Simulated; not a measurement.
# The AlP/GaP superlattice along [001]: levels across the interface, part 2 of 3

How do the two sides of the AlP/GaP superlattice along [001] line up?

DFT, LDA, plane-wave PAW, default files, scalar-relativistic.

So far: Set-up; Layer-resolved bands, DOS and potential.

## Step 2: Layer-resolved bands, DOS and potential (continued)

Peaks of A(k,E) at the labelled points: for each region the eleven nearest the zero at most, each over 6 % of that point's highest, less those above the energy where the solved bands run out; weight and spread sum the levels within three half widths or 0.3 eV, so near peaks share levels. Peaks of the spectral function, the first 40 of 83 rows:

| point | weight on | E (eV) | A (1/eV) | weight near the peak | rms spread of levels (eV) |
| --- | --- | --- | --- | --- | --- |
| M | total | -6.7 | 7.622 | 4 | 0.057 |
| M | total | -5.6 | 6.112 | 4 | 0.105 |
| M | total | -5.46 | 6.093 | 4 | 0.105 |
| M | total | -3 | 16.81 | 10 | 0.137 |
| M | total | -2.5 | 10.17 | 7 | 0.223 |
| M | total | 1.34 | 4.666 | 2 | 0.02 |
| M | total | 1.94 | 5.157 | 2 | 0 |
| M | total | 2.56 | 8.362 | 4 | 0.059 |
| M | total | 3.14 | 9.169 | 4 | 0.006 |
| M | AlP middle | -5.62 | 2.249 | 1.436 | 0.103 |
| M | AlP middle | -3.54 | 1.217 | 0.58 | 0.113 |
| M | AlP middle | -2.98 | 3.02 | 1.666 | 0.118 |
| M | AlP middle | -2.5 | 2.128 | 1.59 | 0.224 |
| M | AlP middle | 1.34 | 1.229 | 0.548 | 0.019 |
| M | AlP middle | 1.94 | 0.87 | 0.324 | 0 |
| M | AlP middle | 2.56 | 1.421 | 0.657 | 0.054 |
| M | AlP middle | 3.16 | 1.739 | 0.767 | 0.006 |
| M | GaP middle | -6.7 | 2.718 | 1.46 | 0.057 |
| M | GaP middle | -3.02 | 3.089 | 1.998 | 0.148 |
| M | GaP middle | -2.5 | 1.576 | 1.041 | 0.223 |
| M | GaP middle | 1.34 | 0.514 | 0.201 | 0.019 |
| M | GaP middle | 1.94 | 0.979 | 0.393 | 0 |
| M | GaP middle | 2.6 | 1.682 | 0.778 | 0.047 |
| M | GaP middle | 3.14 | 1.674 | 0.721 | 0.006 |
| Γ | total | -6.3 | 2.254 | 1 | 0 |
| Γ | total | -5.14 | 3.455 | 2 | 0.08 |
| Γ | total | -3.34 | 4.738 | 2 | 0.018 |
| Γ | total | -2.34 | 10.07 | 6 | 0.136 |
| Γ | total | -1.64 | 10.41 | 6 | 0.121 |
| Γ | total | -0.7 | 8.983 | 4 | 0.033 |
| Γ | total | -0.02 | 6.958 | 3 | 0.021 |
| Γ | total | 1.54 | 5.233 | 4 | 0.233 |
| Γ | total | 2.18 | 7.383 | 6 | 0.221 |
| Γ | total | 3.36 | 5.506 | 4 | 0.172 |
| Γ | total | 3.88 | 7.843 | 6 | 0.161 |
| Γ | AlP middle | -3.34 | 0.909 | 0.391 | 0.018 |
| Γ | AlP middle | -2.32 | 2.206 | 1.069 | 0.093 |
| Γ | AlP middle | -1.64 | 2.058 | 1.206 | 0.12 |
| Γ | AlP middle | -0.74 | 1.996 | 0.891 | 0.023 |
| Γ | AlP middle | -0.02 | 0.701 | 0.267 | 0.022 |

The DOS has structure finer than the step of the table below, so its rows give means over 1 eV, whole bins alone (the curve runs from -16.4 to 3.67 eV). Peaks (eV: height): total -14.5: 147; P 3p -5.4: 5.60, -3.5: 5.88, -2.1: 8.94, -1.5: 9.51; P 3s -14.6: 1.14, -9.9: 6.23, -9.5: 6.62, 2.9: 1.48; Ga 4p -9.5: 1.66, -2.1: 1.88, -1.5: 1.69, 2.8: 1.83; Al 3p -9.6: 1.72, -2.1: 1.85, 2.9: 2.09, 3.4: 2.29.

The DOS by E, zero at the valence-band maximum; means over each step; 7 of 8 lines; values in states/eV/cell:

| E (eV) | total | P 3p | P 3s | Ga 4p | Al 3p | Ga 4s | Al 3s |
| --- | --- | --- | --- | --- | --- | --- | --- |
| -15 | 20.7 | 0.0945 | 0.206 | 0.0427 | 0.00518 | 0.0103 | 0.00159 |
| -14 | 19.3 | 0.0740 | 0.0278 | 0.00866 | 0.00193 | 0.00191 | 4.0e-4 |
| -13 | 0.00312 | 3.3e-5 | 0.00151 | 1.1e-4 | 6.0e-5 | 0.00126 | 1.1e-4 |
| -12 | 1.31 | 0.0417 | 0.593 | 0.152 | 0.0630 | 0.317 | 0.123 |
| -11 | 4.24 | 0.178 | 2.02 | 0.528 | 0.513 | 0.513 | 0.413 |
| -10 | 9.14 | 0.232 | 5.26 | 1.12 | 1.39 | 0.511 | 0.438 |
| -9 | 1.31 | 0.00862 | 0.839 | 0.249 | 0.150 | 0.0151 | 0.0119 |
| -8 | 0 | 0 | 0 | 0 | 0 | 0 | 0 |
| -7 | 0.628 | 0.280 | 0.0182 | 0.0281 | 0.00650 | 0.286 | 0.00299 |
| -6 | 6.02 | 2.79 | 0.341 | 0.450 | 0.226 | 1.72 | 0.434 |
| -5 | 5.67 | 2.99 | 0.432 | 0.213 | 0.398 | 0.354 | 1.23 |
| -4 | 4.98 | 2.86 | 0.322 | 0.704 | 0.576 | 0.210 | 0.264 |
| -3 | 9.28 | 5.69 | 0.271 | 1.45 | 1.29 | 0.219 | 0.268 |
| -2 | 12.2 | 8.21 | 0.182 | 1.66 | 1.66 | 0.149 | 0.175 |
| -1 | 8.19 | 6.14 | 0.0640 | 0.984 | 0.773 | 0.0519 | 0.0497 |
| 0 | 1.07 | 0.881 | 0.00407 | 0.113 | 0.0435 | 0.00251 | 0.00377 |
| 1 | 0.168 | 0.00950 | 0.0368 | 0.0213 | 0.0702 | 0.00570 | 0.00395 |
| 2 | 3.76 | 0.607 | 0.569 | 0.615 | 0.790 | 0.412 | 0.226 |
| 3 | 11.0 | 2.33 | 1.32 | 1.51 | 1.87 | 1.25 | 1.03 |

Simulated valence spectra by photon energy, shown to 13 eV, since a deeper line would dwarf them at some energies; the 100 % can be that line's tail at the edge; this run's widths, added to any smearing of the DOS itself: Gaussian 0.35 eV, Lorentzian 0.2 eV plus 0.05 an eV of depth. Table of intensity by binding energy, zero at the valence-band maximum; values in % of the maximum within 13 eV:

| binding energy (eV) | 21.2 eV | 150 eV | 1253.6 eV | 1486.7 eV | 5414.7 eV |
| --- | --- | --- | --- | --- | --- |
| -1.0 | 2.17 | 2.23 | 1.99 | 1.76 | 0.878 |
| -0.5 | 3.75 | 3.14 | 2.70 | 2.40 | 1.17 |
| 0.0 | 13.7 | 8.45 | 6.59 | 5.83 | 2.46 |
| 0.5 | 39.6 | 21.8 | 16.6 | 14.8 | 6.04 |
| 1.0 | 77.0 | 41.1 | 31.6 | 28.2 | 12.1 |
| 1.5 | 97.1 | 51.5 | 41.1 | 37.0 | 17.4 |
| 2.0 | 99.0 | 52.5 | 44.2 | 40.1 | 20.8 |
| 2.5 | 92.9 | 49.5 | 44.4 | 40.8 | 23.5 |
| 3.0 | 73.9 | 40.3 | 39.2 | 36.4 | 23.7 |
| 3.5 | 64.2 | 35.8 | 36.6 | 34.2 | 23.6 |
| 4.0 | 38.7 | 24.0 | 27.3 | 26.0 | 20.4 |
| 4.5 | 27.9 | 20.5 | 26.6 | 25.7 | 23.2 |
| 5.0 | 37.6 | 27.2 | 36.0 | 35.0 | 32.2 |
| 5.5 | 43.4 | 31.2 | 43.0 | 42.1 | 41.5 |
| 6.0 | 32.2 | 25.5 | 41.5 | 41.6 | 50.0 |
| 6.5 | 23.7 | 20.8 | 35.7 | 36.0 | 46.0 |
| 7.0 | 8.08 | 10.6 | 15.4 | 15.0 | 16.2 |
| 7.5 | 3.99 | 8.60 | 11.0 | 10.4 | 8.96 |
| 8.0 | 3.20 | 9.36 | 12.2 | 11.4 | 9.13 |
| 8.5 | 3.77 | 12.0 | 17.2 | 16.4 | 13.6 |
| 9.0 | 7.36 | 19.7 | 34.4 | 33.7 | 30.9 |
| 9.5 | 17.3 | 38.8 | 79.2 | 79.0 | 77.6 |
| 10.0 | 21.5 | 48.4 | 99.7 | 99.7 | 99.7 |
| 10.5 | 17.5 | 44.6 | 85.3 | 84.6 | 83.3 |
| 11.0 | 10.9 | 40.2 | 67.0 | 65.3 | 60.6 |
| 11.5 | - | 40.5 | 55.7 | 52.7 | 43.2 |
| 12.0 | - | 46.6 | 50.8 | 45.8 | 28.9 |
| 12.5 | - | 63.9 | 56.6 | 48.3 | 18.5 |

Maxima picked by a test of local sharpness, so broad peaks and shoulders can be missing; peaks within 0.45 eV of a curve's cut are left out. Valence peaks, by row:

| photon energy (eV) | binding energy (eV) | height (% of the maximum within 13 eV) | main shell | its share (%) |
| --- | --- | --- | --- | --- |
| 21.2 | 9.954 | 21.56 | P 3s | 39.79 |
| 21.2 | 5.354 | 45.33 | P 3p | 77.08 |
| 21.2 | 2.154 | 100 | P 3p | 81 |
| 21.2 | 1.654 | 98.57 | P 3p | 83.04 |
| 150 | 14.5 | 1038 | Ga 3d | 99.78 |
| 150 | 10 | 48.52 | P 3s | 52.54 |
| 150 | 5.354 | 32.2 | P 3p | 57.71 |
| 150 | 2.154 | 53.13 | P 3p | 81.06 |
| 1254 | 14.5 | 800.2 | Ga 3d | 99.37 |
| 1254 | 9.954 | 100 | P 3s | 73 |
| 1254 | 6.204 | 43.38 | Ga 4s | 49.12 |
| 1254 | 5.404 | 43.55 | Al 3s | 25.85 |
| 1254 | 2.254 | 45.89 | P 3p | 55.22 |
| 1487 | 14.5 | 651.3 | Ga 3d | 99.22 |
| 1487 | 9.954 | 100 | P 3s | 75.08 |
| 1487 | 6.204 | 43.8 | Ga 4s | 53.15 |
| 1487 | 5.404 | 42.54 | Al 3s | 26.82 |
| 1487 | 2.254 | 41.92 | P 3p | 51.64 |
| 5415 | 14.5 | 103.2 | Ga 3d | 94.79 |
| 5415 | 9.954 | 100 | P 3s | 81.3 |
| 5415 | 6.254 | 55.58 | Ga 4s | 77.39 |

The planar mean, electrostatic potential oscillates, so the rows of the table below give means over windows of 1 Å about each position, cut where the curve ends. Its maxima inside the range that stand out by 2 % of the span (Å: eV): 2.7: -1.45, 5.4: -1.45, 8.1: -1.45, 10.3: -2.35, 13.9: -2.38, 15.7: -2.38, 19.3: -2.35. Its minima: 1.3: -5.98, 4.0: -5.98, 6.7: -5.98, 9.4: -5.94, 12.1: -5.93, 14.8: -5.93, 17.5: -5.93, 20.2: -5.94.

From the valence-band maximum. The planar mean, electrostatic potential by z; means over each step:

z (Å), planar mean, electrostatic potential (eV) and a bar from the least value:
```
        0      -1.72 ##############################
        1      -4.45 #####
        2      -3.05 ##################
        3      -1.97 ############################
        4      -5.05 
        5      -2.09 ###########################
        6      -2.82 ####################
        7      -4.64 ####
        8      -1.71 ##############################
        9      -4.04 #########
       10      -3.64 #############
       11      -2.47 #######################
       12      -4.96 #
       13      -2.78 ####################
       14      -3.02 ##################
       15      -4.76 ###
       16      -2.43 #######################
       17      -4.09 #########
       18      -3.71 ############
       19      -2.45 #######################
       20      -4.94 #
       21      -2.51 #######################
```

The intensity has structure finer than the step of the table below, so its rows give means over 1 eV, whole bins alone (the curve runs from -16.4 to 1.47 eV). Peaks (eV: height): Al K-beta -9.9: 59.8, -2.2: 100.0; Al K-beta, E along x -9.9: 60.1, -2.2: 99.9; Al K-beta, E along y -9.9: 60.1, -2.2: 99.9; Al K-beta, E along z -9.9: 59.2, -2.2: 100; Al L2,3 -10.3: 29.6, -5.3: 99.9.

Shapes are the site's partial DOS without matrix elements, which overweights lines from ligand s bands. The intensity by emission energy less the core level's binding energy, zero at the valence-band maximum; means over each step; 7 of 15 lines; values in % of the unpolarised maximum:

| emission energy less the core level's binding energy (eV) | Al K-beta | Al K-beta, E along x | Al K-beta, E along y | Al K-beta, E along z | Al L2,3 | P K-beta | P K-beta, E along x |
| --- | --- | --- | --- | --- | --- | --- | --- |
| -15 | 1.41 | 1.42 | 1.42 | 1.40 | 0.489 | 1.20 | 1.21 |
| -14 | 2.12 | 2.12 | 2.12 | 2.12 | 0.795 | 1.29 | 1.30 |
| -13 | 3.94 | 3.89 | 3.89 | 4.04 | 1.95 | 0.990 | 0.996 |
| -12 | 11.5 | 11.4 | 11.4 | 11.7 | 10.1 | 1.57 | 1.58 |
| -11 | 33.6 | 33.9 | 33.9 | 33.0 | 24.6 | 2.81 | 2.82 |
| -10 | 55.6 | 56.0 | 56.0 | 55.0 | 24.6 | 3.30 | 3.31 |
| -9 | 25.3 | 25.4 | 25.4 | 25.2 | 5.65 | 2.69 | 2.70 |
| -8 | 7.47 | 7.54 | 7.54 | 7.33 | 2.00 | 4.00 | 4.06 |
| -7 | 7.24 | 7.70 | 7.70 | 6.32 | 4.02 | 12.9 | 13.2 |
| -6 | 17.8 | 18.2 | 18.2 | 16.8 | 37.7 | 32.7 | 32.6 |
| -5 | 26.3 | 25.4 | 25.4 | 28.0 | 70.8 | 37.9 | 38.3 |
| -4 | 42.9 | 43.0 | 43.0 | 42.7 | 22.3 | 45.4 | 45.5 |
| -3 | 80.9 | 81.2 | 81.2 | 80.3 | 19.4 | 76.0 | 76.4 |
| -2 | 94.8 | 94.9 | 94.9 | 94.6 | 13.0 | 98.0 | 98.1 |
| -1 | 53.6 | 53.8 | 53.8 | 53.2 | 4.48 | 76.5 | 75.6 |
| 0 | 11.8 | 12.0 | 12.0 | 11.6 | 0.745 | 24.1 | 23.4 |

Sums over each group's atoms; left-over states aren't shared out by site. Site centres, by row:

| group | element | shell | occupied states | centre of occupied part (eV) | centre up to the window's top (eV) |
| --- | --- | --- | --- | --- | --- |
| AlP middle | P | 3s | 1.33 | -9.398 | -7.451 |
| AlP middle | P | 3p | 3.985 | -2.908 | -2.434 |
| AlP middle | Al | 3s | 0.8516 | -6.377 | -3.404 |
| AlP middle | Al | 3p | 1.774 | -4.993 | -2.598 |
| GaP middle | P | 3s | 1.315 | -9.448 | -7.269 |
| GaP middle | P | 3p | 3.635 | -3.177 | -2.408 |
| GaP middle | Ga | 4s | 1.092 | -7.106 | -4.191 |
| GaP middle | Ga | 4p | 1.924 | -4.829 | -2.961 |
| GaP middle | Ga | 3d | 9.983 | -14.42 | -14.41 |
| other atoms | Al | 3s | 2.56 | -6.353 | -3.463 |
| other atoms | Al | 3p | 5.323 | -4.979 | -2.608 |
| other atoms | P | 3s | 7.937 | -9.419 | -7.369 |
| other atoms | P | 3p | 22.86 | -3.031 | -2.418 |
| other atoms | Ga | 4s | 3.272 | -7.117 | -4.176 |
| other atoms | Ga | 4p | 5.769 | -4.837 | -2.962 |
| other atoms | Ga | 3d | 29.95 | -14.44 | -14.43 |

The spectra weight each projected shell by its atomic cross section (Dirac–Hartree–Slater) and angular factor, for linear light with the analyser at 0° from the polarisation. Broadening, on top of any smearing of the DOS itself: a Gaussian of 0.35 eV and a Lorentzian of 0.2 eV plus 0.05 times the binding energy (full widths), Fermi edge at 300 K. Curves are cut 10 eV under the photon energy, above any shell that the free atom's threshold puts out of reach, or at the lower edge of the window: 11.2 eV at 21.2 eV, 16.5 eV at 150 eV, 16.5 eV at 1253.6 eV, 16.5 eV at 1486.7 eV and 16.5 eV at 5414.7 eV. Dipole terms alone, which is rough above 3 keV; no background, satellites or final-state effects.

Share of each shell in the spectrum's area (%), by photon energy:

| shell | 21.2 eV | 150 eV | 1253.6 eV | 1486.7 eV | 5414.7 eV |
| --- | --- | --- | --- | --- | --- |
| Al 3s | 3.4 | 0.6 | 1.8 | 2.1 | 5.2 |
| P 3s | 4.8 | 3.6 | 11.7 | 14.1 | 38.7 |
| P 3p | 73.3 | 8.8 | 6.0 | 5.9 | 3.7 |
| Ga 4s | 0.2 | 0.6 | 3.5 | 4.5 | 20.9 |
| Ga 4p | 17.4 | 0.3 | 2.1 | 2.5 | 4.3 |
| Ga 3d | 0.0 | 85.3 | 74.5 | 70.6 | 27.2 |

Regions along c: AlP middle from 2.7 to 6.7 Å, GaP middle from 13.5 to 17.4 Å.

States with weight above 0.08 nearest the zero at M of the zone, within the window kept, -6.8 to 3.9 eV (levels that the program groups as degenerate share a row):

| E (eV) | weight, total | weight, AlP middle | weight, GaP middle |
| --- | --- | --- | --- |
| -2.50 | 1.00 | 0.26 | 0.18 |
| -2.50 | 1.00 | 0.19 | 0.11 |
| -2.49 | 2.00 | 0.41 | 0.31 |
| 1.31 | 1.00 | 0.21 | 0.07 |
| 1.35 | 1.00 | 0.34 | 0.13 |
| 1.94 | 2.00 | 0.32 | 0.39 |
| 2.47 | 1.00 | 0.16 | 0.06 |
| 2.55 | 1.00 | 0.07 | 0.07 |
| 2.57 | 1.00 | 0.31 | 0.37 |
| 2.64 | 1.00 | 0.12 | 0.28 |

States with weight above 0.08 nearest the zero at Γ of the zone, within the window kept, -6.8 to 3.9 eV (levels that the program groups as degenerate share a row):

| E (eV) | weight, total | weight, AlP middle | weight, GaP middle |
| --- | --- | --- | --- |
| -1.65 | 2.00 | 0.47 | 0.47 |
| -1.41 | 1.00 | 0.35 | 0.17 |
| -1.39 | 1.00 | 0.08 | 0.14 |
| -0.74 | 2.00 | 0.76 | 0.30 |
| -0.68 | 2.00 | 0.13 | 0.24 |
| -0.04 | 2.00 | 0.15 | 0.60 |
| 0.00 | 1.00 | 0.12 | 0.24 |
| 1.21 | 1.00 | 0.37 | 0.02 |
| 1.48 | 1.00 | 0.06 | 0.23 |
| 1.58 | 1.00 | 0.02 | 0.40 |

The largest force component on a free atom is 0.001 eV/Å, so the atoms are at rest for these settings too.

## Step 3: An end member: AlP

System of this step: AlP. It takes space group F-43m (No. 216, cubic). Conventional cell: a = 5.451 Å, b = 5.451 Å, c = 5.451 Å, α = 90.00°, β = 90.00°, γ = 90.00°. Nearest to Al lie 4 P at 2.36 Å. Nearest to P lie 4 Al at 2.36 Å. Farther neighbours are not listed.

The pure end member fixes one end of the scale.

The input, input.yaml:

```yaml
crystal:
  lattice:
    - [3.8540855109, 0.0, 0.0]
    - [0.0, 3.8540855109, 0.0]
    - [0.0, 0.0, 5.45155]
  atoms:
    - { symbol: Al, position: [0.0, 0.0, 0.0] }
    - { symbol: P, position: [0.5, 0.0, 0.25] }
    - { symbol: Al, position: [0.5, 0.5, 0.5] }
    - { symbol: P, position: [0.0, 0.5, 0.75] }
kpoints:
  mp_grid: { grid: [8, 8, 6] }
scf:
  occupations: { method: fermi_dirac, width: 0.02 }
  n_extra_bands: 8
hamiltonian:
  xc: lda
  pseudopotentials: { kind: paw }
output:
  forces: true
  stress: true
  write_potential: true
  volumetric_format: []
  dos:
    projected: true
    de: 0.05
    e_range: [-30, 12]
    nscf_kmesh: { grid: [12, 12, 8] }
```

Command:

```sh
> dft run input.yaml --threads 4 --pin off --max-ram 10240MiB --backend cpu --events-out ev --progress --plain --runs-dir out
```

Numbers of over 12 decimals in the logs are rounded to 6 here.

The program printed:

```text
[...]
Crystal: 4 atoms, lattice volume = 80.977 Å³
Basis set: ecut = 420 eV, 1539 PW (Γ)
Bands: 16, of which v1, the nominal top of the filled ones, is band 8 counted from 1 (7 counted from 0)
Symmetry: 16 space group operations
[...]
k-points: 60 of 384 (time reversal used)
[...]
SCF iter   1: F=—  HF=-2480.087417 eV  |F-HF|=—  |Δ(HF+E_count)|=         —  Δρ=4.35e-3  dr2=1.58e-2  ethr=1.77e-3  ⟨swp⟩=7.7  Hψ=7261  notcnv=0  defer=2
[...]
SCF iter   6: F=-2480.082279 eV  HF=-2480.082279 eV  |F-HF|=5.68e-11  |Δ(HF+E_count)|=  4.80e-10  Δρ=3.03e-7  dr2=8.77e-11  ethr=1.16e-11  ⟨swp⟩=10.9  Hψ=6934  notcnv=0
SCF 1 converged in 6 iterations: F = -2480.082279 eV  dr2 = 8.77e-11
[...]
NSCF: frozen V_eff on 140 k-points
SCF converged after 6 iterations
Free energy (F): -2480.082279 eV
[...]
Internal energy: -2480.082279 eV  (E = F + TS)
E sigma→0 (E₀):  -2480.082279 eV
Fermi energy:    5.635587 eV
[...]
--- Stress (GPa, compression-positive) ---
       -0.817132       0.000000      -0.000000
        0.000000      -0.817132      -0.000000
       -0.000000       0.000000      -0.846027
  P = ⅓ Tr σ = -0.8268 GPa (-8.268 kbar)
--- Band table (eV; the first three rows and the last of 60) ---
  k-point 0: bands = [... 4 lower, 2.7898, 4.9130, 4.9140, 4.9140, 6.3521, 7.2461, 8.0627, 9.3963, ... 4 higher]
  k-point 1: bands = [... 4 lower, 2.8857, 4.3198, 4.6781, 4.6781, 6.5278, 7.4208, 8.6829, 9.0843, ... 4 higher]
  k-point 2: bands = [... 4 lower, 3.1670, 3.1868, 4.1576, 4.1576, 7.0019, 7.9722, 8.3983, 9.4820, ... 4 higher]
  k-point 59: bands = [... 4 lower, 1.6865, 1.6865, 2.0494, 2.0494, 9.1305, 9.1305, 10.7757, 10.7757, ... 4 higher]
```

Wall time 5.6 s (4 threads of Arm Neoverse V1, shared host); peak memory 0.41 GiB.

This step gave:

```
free energy                                    : -2480.0823 eV
Fermi energy                                   : 5.636 eV
symmetry operations                            : 16
pressure                                       : -0.8268 GPa
gap on the k-mesh                              : 1.437 eV
share of occupied states in no projected shell : 0.0073 of the occupied states in the window
```

Maxima picked by a test of local sharpness, so broad peaks and shoulders can be missing; peaks within 0.45 eV of a curve's cut are left out. Valence peaks, by row:

| photon energy (eV) | binding energy (eV) | height (% of the maximum within 13 eV) | main shell | its share (%) |
| --- | --- | --- | --- | --- |
| 21.2 | 9.676 | 17.81 | P 3s | 60.95 |
| 21.2 | 4.976 | 77.22 | P 3p | 79.3 |
| 21.2 | 1.176 | 100 | P 3p | 97.06 |
| 100 | 9.576 | 66.18 | P 3s | 78.41 |
| 100 | 4.976 | 79.73 | P 3p | 67.02 |
| 100 | 1.626 | 100 | P 3p | 83.7 |
| 600 | 9.576 | 100 | P 3s | 88.12 |
| 600 | 4.976 | 75.76 | P 3p | 50.31 |
| 600 | 1.676 | 72.43 | P 3p | 82.14 |
| 1487 | 9.576 | 100 | P 3s | 91.72 |
| 1487 | 4.976 | 51.47 | Al 3s | 52.49 |
| 1487 | 1.726 | 33.92 | P 3p | 72.55 |
| 5950 | 9.576 | 100 | P 3s | 93.93 |
| 5950 | 4.976 | 35.94 | Al 3s | 68.11 |

From the valence-band maximum. Planar mean, electrostatic potential against z:

| z (Å) | planar mean, electrostatic potential (eV) |
| --- | --- |
| 0.00 | -1.10 |
| 0.14 | -1.15 |
| 0.27 | -1.30 |
| 0.41 | -1.50 |
| 0.55 | -1.74 |
| 0.68 | -2.18 |
| 0.82 | -2.91 |
| 0.95 | -3.86 |
| 1.09 | -4.77 |
| 1.23 | -5.39 |
| 1.50 | -5.39 |
| 1.64 | -4.77 |
| 1.77 | -3.86 |
| 1.91 | -2.91 |
| 2.04 | -2.18 |
| 2.18 | -1.74 |
| 2.32 | -1.50 |
| 2.45 | -1.30 |
| 2.59 | -1.15 |
| 2.73 | -1.10 |
| 2.86 | -1.15 |
| 3.00 | -1.30 |
| 3.13 | -1.50 |
| 3.27 | -1.74 |
| 3.41 | -2.18 |
| 3.54 | -2.91 |
| 3.68 | -3.86 |
| 3.82 | -4.77 |
| 4.09 | -5.60 |
| 4.22 | -5.39 |
| 4.36 | -4.77 |
| 4.50 | -3.86 |
| 4.63 | -2.91 |
| 4.77 | -2.18 |
| 4.91 | -1.74 |
| 5.04 | -1.50 |
| 5.18 | -1.30 |
| 5.32 | -1.15 |

The spectra weight each projected shell by its atomic cross section (Dirac–Hartree–Slater) and angular factor, for linear light with the analyser at 0° from the polarisation. Broadening, on top of any smearing of the DOS itself: a Gaussian of 0.3 eV and a Lorentzian of 0.2 eV plus 0.05 times the binding energy (full widths), Fermi edge at 77 K. Curves are cut 10 eV under the photon energy, above any shell that the free atom's threshold puts out of reach, or at the lower edge of the window: 11.2 eV at 21.2 eV, 13 eV at 100 eV, 13 eV at 600 eV, 13 eV at 1486.7 eV and 13 eV at 5950 eV. Dipole terms alone, which is rough above 3 keV; no background, satellites or final-state effects.

Share of each shell in the spectrum's area (%), by photon energy:

| shell | 21.2 eV | 100 eV | 600 eV | 1486.7 eV | 5950 eV |
| --- | --- | --- | --- | --- | --- |
| Al 3s | 7.8 | 7.9 | 12.7 | 16.8 | 19.4 |
| Al 3p | 1.9 | 10.5 | 5.2 | 2.6 | 0.6 |
| P 3s | 5.9 | 22.6 | 39.2 | 56.1 | 73.6 |
| P 3p | 84.4 | 59.0 | 43.0 | 24.6 | 6.4 |

[end of part 2 of 3]

[Logs are printed without paths, hosts, clocks, repeated set-up lines and the standing remarks that a program may print on its own settings, such as how far it seeks lower states.]

[Hosts, paths, dates, database ids (printed as entryN), source tags and the programs' standing remarks are cut or masked in the printed files.]

[Maps of the electrostatic potential energy from the program leave out the sawtooth potential of an applied field or a dipole correction, so their vacuum need not be flat; work functions include it.]
